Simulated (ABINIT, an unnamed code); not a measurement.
# Excitons of BaO (Fm-3m): kernels and approximations, part 2 of 3

Wanted: excitons and ε₂ of BaO (Fm-3m), with cost.

ABINIT 10.8.3 and the unnamed code; PBE and many-body steps on it, plane waves. Known limits of the many-body steps: not at the basis limit; no spin-orbit coupling; bindings not settled in the k mesh.

So far. Step 4 (Self-energy, 6×6×6 mesh, 120 bands, screening to 179.6 …): The gap on the mesh goes from 1.94 eV to 2.91 eV, a correction of +0.97 eV. Step 6 (Dielectric constant by perturbation theory): The field response gives a mean ε∞ of 4.21, which the model screening below takes as its input.

The database entry behind the starting cell differs from later determinations by our own check (about 0.7 % short), so it need not match the best structure at ambient conditions.

**7. Model screening**

This step: ABINIT 10.8.3; Bethe-Salpeter equation on PBE with a scissors shift, plane waves, norm-conserving pseudopotentials.

Contents of run.abi:

```
acell 3*1.0 Angstrom
rprim 
  -0.000000000000 2.750000000000 2.750000000000
  2.750000000000 -0.000000000000 2.750000000000
  2.750000000000 2.750000000000 -0.000000000000
ntypat 2
znucl 56 8
natom 2
typat 1 2
xred 
  0.000000000000 0.000000000000 0.000000000000
  0.500000000000 0.500000000000 0.500000000000
pp_dirpath "pseudos"
pseudos "Ba.upf, O.upf"
ecut 36
ngkpt 6 6 6
nshiftk 1
shiftk 0 0 0
kptopt 1
chksymbreak 0
istwfk *1
occopt 1
irdwfk 1
optdriver 99
bs_calctype 1
mbpt_sciss 0.971 eV
bs_loband 6
nband 11
bs_exchange_term 1
bs_coulomb_term 21
bs_coupling 0
bs_algorithm 2
bs_freq_mesh 0 9 0.05 eV
zcut 0.15 eV
ecuteps 4
ecutwfn 18
inclvkb 2
mdf_epsinf 4.2
irdden 1
bs_haydock_niter 300
bs_haydock_tol -0.02 0
indata_prefix "in"
outdata_prefix "out"
tmpdata_prefix "tmp"
```

Started as:

```console
> OMP_NUM_THREADS=1 mpirun -n 8 abinit run.abi > log
```

Numbers of over 12 decimals in the logs are rounded to 6 here.

The program printed:

```text
.Version 10.8.3 of ABINIT. v10.8.2 released Aug 2026.

 Symmetries : space group Fm -3 m (#225); Bravais cF (face-center cubic)
[... echo of the input left out ...]
== DATASET  1 ==================================================================
-   mpi_nproc: 8, omp_nthreads: 1 (-1 if OMP is not activated)

--- !DatasetInfo
iteration_state: {dtset: 1, }
dimensions: {natom: 2, nkpt: 16, mband: 11, nsppol: 1, nspinor: 1, nspden: 1, mpw: 1034, }
cutoff_energies: {ecut:  18.0, pawecutdg:  -1.0, }
electrons: {nelect:   1.60000000E+01, charge:   0.00000000E+00, occopt:   1.00000000E+00, tsmear:   1.00000000E-02, }

 Exciton: Calculation of dielectric properties by solving the Bethe-Salpeter equation
 in frequency domain and reciprocal space on a transitions basis set.
 Based on a program developed by L. Reining, V. Olevano, F. Sottile,
 S. Albrecht, and G. Onida. Incorporated in ABINIT by M. Giantomassi.

.Using double precision arithmetic ; gwpc =  8

[... cell and pseudopotentials left out ...]
--------------------------------------------------------------------------------

 ==== K-mesh for the wavefunctions ====
 Number of points in the irreducible wedge :    16
[... list of points left out ...]
 Together with 48 symmetry operations and time-reversal symmetry
 yields   216 points in the full Brillouin Zone.

 ==== Q-mesh for the screening function ====
 Number of points in the irreducible wedge :    16
[... list of points left out ...]
 Together with 48 symmetry operations and time-reversal symmetry
 yields   216 points in the full Brillouin Zone.

 vcoul_init : cutoff-mode = AUXILIARY_FUNCTION
 q-points for optical limit:   1
     1)      0.000010    0.000020    0.000030
 setmesh: FFT mesh size selected  =    24x   24x   24
[...]
q = (  0.000000  0.000000  0.955039) [r.l.u.]
 q = (  0.000000  0.827088  0.827088) [r.l.u.]
 q = (  0.827088  0.000000  0.827088) [r.l.u.]
 q = (  0.827088  0.827088  0.000000) [r.l.u.]
 Number of electrons calculated from density =   15.9908; Expected =   16.0000
 average of density, n =  0.056970
 r_s =    1.6122
 omega_plasma =   23.0239 [eV]

. Writing resonant excitonic Hamiltonian on file out_BSR; file size=   0.03 [Gb].
 Writing KS-RPA macroscopic dielectric function without local fields to file: out_RPA_NLF_MDF
 Writing GW-RPA macroscopic dielectric function without local fields to file: out_GW_NLF_MDF
 >>> Haydock algorithm converged twice within haydock_tol=  -2.00E-02 after less than 100 iterations.
 >>> Haydock algorithm converged twice within haydock_tol=  -2.00E-02 after less than 100 iterations.
 >>> Haydock algorithm converged twice within haydock_tol=  -2.00E-02 after less than 100 iterations.
 >>> Haydock algorithm converged twice within haydock_tol=  -2.00E-02 after less than 100 iterations.
 >>> Haydock algorithm converged twice within haydock_tol=  -2.00E-02 after less than 100 iterations.
 >>> Haydock algorithm converged twice within haydock_tol=  -2.00E-02 after less than 100 iterations.
 Writing EXC Macroscopic dielectric function to file: out_EXC_MDF

 Macroscopic dielectric function:
 omega [eV] <KS_RPA_nlf>  <GW_RPA_nlf>  <BSE>
   0.0000   2.8328   0.0000   2.5491   0.0000   2.8098   0.0000
   0.0500   2.8331   0.0012   2.5492   0.0006   2.8100   0.0011
   0.1000   2.8337   0.0025   2.5496   0.0013   2.8106   0.0022
[...]
0.4000   2.8460   0.0101   2.5559   0.0051   2.8215   0.0089
   0.4500   2.8496   0.0115   2.5577   0.0058   2.8246   0.0101

== END DATASET(S) ==============================================================
================================================================================

 -outvars: echo values of variables after computation  --------
           etotal      0.0000000000E+00
            nband          11
             nkpt          16
          spgroup         225
 [... the other variables as echoed above ...]

 Calculation completed.
```

This step gave:

```yaml
direct_gap_of_the_transition_levels: 2.909 eV
transitions_in_the_window: 1944
coulomb_term_of_one_mesh_cell: 0.4678 eV
```

The ε₂ has structure finer than the step of the table below, so its rows give means over 0.2 eV, whole bins alone (the curve runs from 0 to 9 eV). Peaks (eV: height): BSE 3.20: 1.51, 3.75: 1.67, 4.55: 2.76, 5.50: 5.22, 6.65: 4.73, 7.55: 3.89, 8.10: 4.13; no electron-hole interaction 4.30: 1.51, 5.30: 2.03, 6.10: 2.71, 7.50: 5.24, 8.10: 4.66, 8.65: 5.25; Kohn-Sham, no shift 3.30: 1.51, 4.35: 2.02, 5.10: 2.69, 6.55: 5.30, 7.10: 4.67, 7.65: 5.21.

Mean over the three Cartesian directions of q; broadening 0.15 eV; transition window only. Limits: finite bands, cutoff and mesh; no spin-orbit coupling; exciton not shown settled in the k mesh. The ε₂ by photon energy; means over each step:

```
photon energy (eV)      BSE  no electron-hole interaction  Kohn-Sham, no shift
               0.2  0.00439                       0.00254              0.00497
               0.4  0.00892                       0.00511               0.0102
               0.6   0.0138                        0.0078               0.0158
               0.8   0.0191                        0.0107               0.0224
               1.0   0.0252                        0.0138               0.0305
               1.2   0.0326                        0.0173               0.0411
               1.4   0.0417                        0.0212               0.0568
               1.6   0.0541                        0.0260               0.0843
               1.8   0.0722                        0.0318                0.148
               2.0    0.102                        0.0394                0.366
               2.2    0.164                        0.0499                0.568
               2.4    0.349                        0.0661                0.386
               2.6    0.844                        0.0960                0.646
               2.8    0.691                         0.170                0.815
               3.0    0.742                         0.425                0.593
               3.2     1.36                         0.546                 1.11
               3.4    0.895                         0.394                 1.28
               3.6     1.06                         0.723                0.665
               3.8     1.54                         0.768                0.613
               4.0    0.962                         0.620                 1.19
               4.2    0.852                          1.22                 1.82
               4.4     1.71                          1.18                 1.82
               4.6     2.59                         0.623                 1.16
               4.8     2.04                         0.655                 1.49
               5.0     1.61                          1.31                 2.37
               5.2     1.84                          1.87                 2.37
               5.4     4.08                          1.72                 1.93
               5.6     3.96                          1.13                 2.24
               5.8     2.30                          1.62                 2.53
               6.0     2.22                          2.46                 3.33
               6.2     2.47                          2.27                 3.93
               6.4     3.90                          1.94                 4.34
               6.6     4.70                          2.30                 4.87
               6.8     4.04                          2.61                 3.85
               7.0     3.65                          3.42                 4.39
               7.2     2.83                          4.02                 4.57
               7.4     3.53                          4.48                 4.14
               7.6     3.77                          4.71                 4.76
               7.8     3.28                          3.87                 4.37
               8.0     3.56                          4.47                 3.81
               8.2     3.64                          4.53                 3.03
               8.4     2.67                          4.11                 1.79
               8.6     2.41                          4.90                 1.16
               8.8     1.53                          4.17                0.803
```

**8. Empty states on the mesh, 6×6×6 mesh, 22 bands**

This step: DFT, PBE, plane waves, norm-conserving pseudopotentials.

Contents of run.abi:

```
acell 3*1.0 Angstrom
rprim 
  -0.000000000000 2.750000000000 2.750000000000
  2.750000000000 -0.000000000000 2.750000000000
  2.750000000000 2.750000000000 -0.000000000000
ntypat 2
znucl 56 8
natom 2
typat 1 2
xred 
  0.000000000000 0.000000000000 0.000000000000
  0.500000000000 0.500000000000 0.500000000000
pp_dirpath "pseudos"
pseudos "Ba.upf, O.upf"
ecut 36
ngkpt 6 6 6
nshiftk 1
shiftk 0.11 0.21 0.31
kptopt 3
chksymbreak 0
iscf -2
irdden 1
istwfk *1
nband 22
nbdbuf 4
tolwfr 1e-09
nstep 60
prtvol 0
indata_prefix "in"
outdata_prefix "out"
tmpdata_prefix "tmp"
```

The program printed:

```text
.Version 10.8.3 of ABINIT. v10.8.2 released Aug 2026.

 Symmetries : space group Fm -3 m (#225); Bravais cF (face-center cubic)
[... echo of the input left out ...]
== DATASET  1 ==================================================================
-   mpi_nproc: 8, omp_nthreads: 1 (-1 if OMP is not activated)

--- !DatasetInfo
iteration_state: {dtset: 1, }
dimensions: {natom: 2, nkpt: 216, mband: 22, nsppol: 1, nspinor: 1, nspden: 1, mpw: 2912, }
cutoff_energies: {ecut:  36.0, pawecutdg:  -1.0, }
[...]
-0.73961   -0.34088   -0.16896   -0.16882   -0.16842    0.19330    0.19531    0.19597
   0.34990    0.38283    0.38648    0.38729    0.47137    0.47308    0.56630    0.87483
   0.87739    0.87813    1.06940    1.07415    1.09061    1.12837
 prteigrs : prtvol=0 or 1, do not print more k-points.

== END DATASET(S) ==============================================================
================================================================================

 -outvars: echo values of variables after computation  --------
            nband          22
             nkpt         216
          spgroup         225
 [... the other variables as echoed above ...]

 Calculation completed.
```

Numbers from this step:

| Item | Value |
| --- | --- |
| gap | 1.982 eV |
| k of the valence top | -0.4817, -0.465, 0.0517 |
| k of the conduction bottom | 0.0183, -0.465, -0.4483 |
| least direct gap | 2.025 eV |
| k points computed | 216 |
| lowest point of the top converged band, above the valence top | 15.17 eV |

On this mesh the gap is 1.982 eV.

**9. Shifted k mesh (6×6×6)**

This step: Bethe-Salpeter equation on PBE with a scissors shift, plane waves, norm-conserving pseudopotentials.

run.abi: that of step 8 with these lines changed.

```diff
@@ -20,10 +20,23 @@
 chksymbreak 0
-iscf -2
+istwfk *1
+occopt 1
+irdwfk 1
+optdriver 99
+bs_calctype 1
+mbpt_sciss 0.971 eV
+bs_loband 6
+nband 12
+bs_exchange_term 1
+bs_coulomb_term 21
+bs_coupling 0
+bs_algorithm 2
+bs_freq_mesh 0 9 0.05 eV
+zcut 0.15 eV
+ecuteps 3
+ecutwfn 18
+inclvkb 2
+mdf_epsinf 4.2
 irdden 1
-istwfk *1
-nband 22
-nbdbuf 4
-tolwfr 1e-09
-nstep 60
-prtvol 0
+bs_haydock_niter 300
+bs_haydock_tol -0.02 0
 indata_prefix "in"
```

The program printed:

```text
.Version 10.8.3 of ABINIT. v10.8.2 released Aug 2026.

 Symmetries : space group Fm -3 m (#225); Bravais cF (face-center cubic)
[... echo of the input left out ...]
== DATASET  1 ==================================================================
-   mpi_nproc: 8, omp_nthreads: 1 (-1 if OMP is not activated)

--- !DatasetInfo
iteration_state: {dtset: 1, }
dimensions: {natom: 2, nkpt: 216, mband: 12, nsppol: 1, nspinor: 1, nspden: 1, mpw: 1036, }
cutoff_energies: {ecut:  18.0, pawecutdg:  -1.0, }
electrons: {nelect:   1.60000000E+01, charge:   0.00000000E+00, occopt:   1.00000000E+00, tsmear:   1.00000000E-02, }

 Exciton: Calculation of dielectric properties by solving the Bethe-Salpeter equation
 in frequency domain and reciprocal space on a transitions basis set.
 Based on a program developed by L. Reining, V. Olevano, F. Sottile,
 S. Albrecht, and G. Onida. Incorporated in ABINIT by M. Giantomassi.

.Using double precision arithmetic ; gwpc =  8

[... cell and pseudopotentials left out ...]
--------------------------------------------------------------------------------

 ==== K-mesh for the wavefunctions ====
 Number of points in the irreducible wedge :   216
[... list of points left out ...]
 Together with 48 symmetry operations and time-reversal symmetry
 yields   216 points in the full Brillouin Zone.

 ==== Q-mesh for the screening function ====
 Number of points in the irreducible wedge :    16
[... list of points left out ...]
 Together with 48 symmetry operations and time-reversal symmetry
 yields   216 points in the full Brillouin Zone.

 vcoul_init : cutoff-mode = AUXILIARY_FUNCTION
 q-points for optical limit:   1
     1)      0.000010    0.000020    0.000030
 setmesh: FFT mesh size selected  =    20x   20x   20
[...]
q = (  0.955039  0.000000  0.000000) [r.l.u.]
 q = (  0.000000  0.955039  0.000000) [r.l.u.]
 q = (  0.000000  0.000000  0.955039) [r.l.u.]
 q = (  0.000000  0.827088  0.827088) [r.l.u.]
 q = (  0.827088  0.000000  0.827088) [r.l.u.]
 q = (  0.827088  0.827088  0.000000) [r.l.u.]
 Number of electrons calculated from density =   15.9908; Expected =   16.0000
 average of density, n =  0.056970
 r_s =    1.6122
 omega_plasma =   23.0239 [eV]

. Writing resonant excitonic Hamiltonian on file out_BSR; file size=   0.05 [Gb].
 Writing KS-RPA macroscopic dielectric function without local fields to file: out_RPA_NLF_MDF
 Writing GW-RPA macroscopic dielectric function without local fields to file: out_GW_NLF_MDF
 >>> Haydock algorithm converged twice within haydock_tol=  -2.00E-02 after 136 iterations.
 >>> Haydock algorithm converged twice within haydock_tol=  -2.00E-02 after 130 iterations.
 >>> Haydock algorithm converged twice within haydock_tol=  -2.00E-02 after 167 iterations.
 >>> Haydock algorithm converged twice within haydock_tol=  -2.00E-02 after 122 iterations.
 >>> Haydock algorithm converged twice within haydock_tol=  -2.00E-02 after 134 iterations.
 >>> Haydock algorithm converged twice within haydock_tol=  -2.00E-02 after 158 iterations.
 Writing EXC Macroscopic dielectric function to file: out_EXC_MDF

 Macroscopic dielectric function:
 omega [eV] <KS_RPA_nlf>  <GW_RPA_nlf>  <BSE>
   0.0000   3.1341   0.0000   2.8217   0.0000   3.2621   0.0000
   0.0500   3.1343   0.0013   2.8218   0.0007   3.2624   0.0014
   0.1000   3.1350   0.0025   2.8221   0.0013   3.2631   0.0028
[...]
0.4000   3.1476   0.0103   2.8288   0.0054   3.2769   0.0113
   0.4500   3.1512   0.0117   2.8307   0.0061   3.2809   0.0128

== END DATASET(S) ==============================================================
================================================================================

 -outvars: echo values of variables after computation  --------
           etotal      0.0000000000E+00
            nband          12
             nkpt         216
          spgroup         225
 [... the other variables as echoed above ...]

 Calculation completed.
```

This step gave:

```
direct gap of the transition levels : 2.995 eV
transitions in the window           : 2592
Coulomb term of one mesh cell       : 0.4678 eV
```

[end of part 2 of 3]

[Paths, hosts, dates, memory and timing lines, banners, echoed tables and standing remarks are left out of the program output.]

[Logs are printed without paths, hosts, clocks, repeated set-up lines and the standing remarks that a program may print on its own settings, such as how far it seeks lower states.]

[Runs of the session that timed out or met a known fault of the program may be left out.]

[Hosts, paths, dates, database ids (printed as entryN), source tags and the programs' standing remarks are cut or masked in the printed files.]

[G0W0 gaps are taken among the corrected bands and points alone; a level outside them can change the order at an edge.]

[Where the unnamed code stands beside ABINIT at settings called matched, ABINIT's density can come from a denser mesh and the files from another edition; pairs whose starting gaps differed by over 0.03 eV were left out, so agreement reads better than it is.]
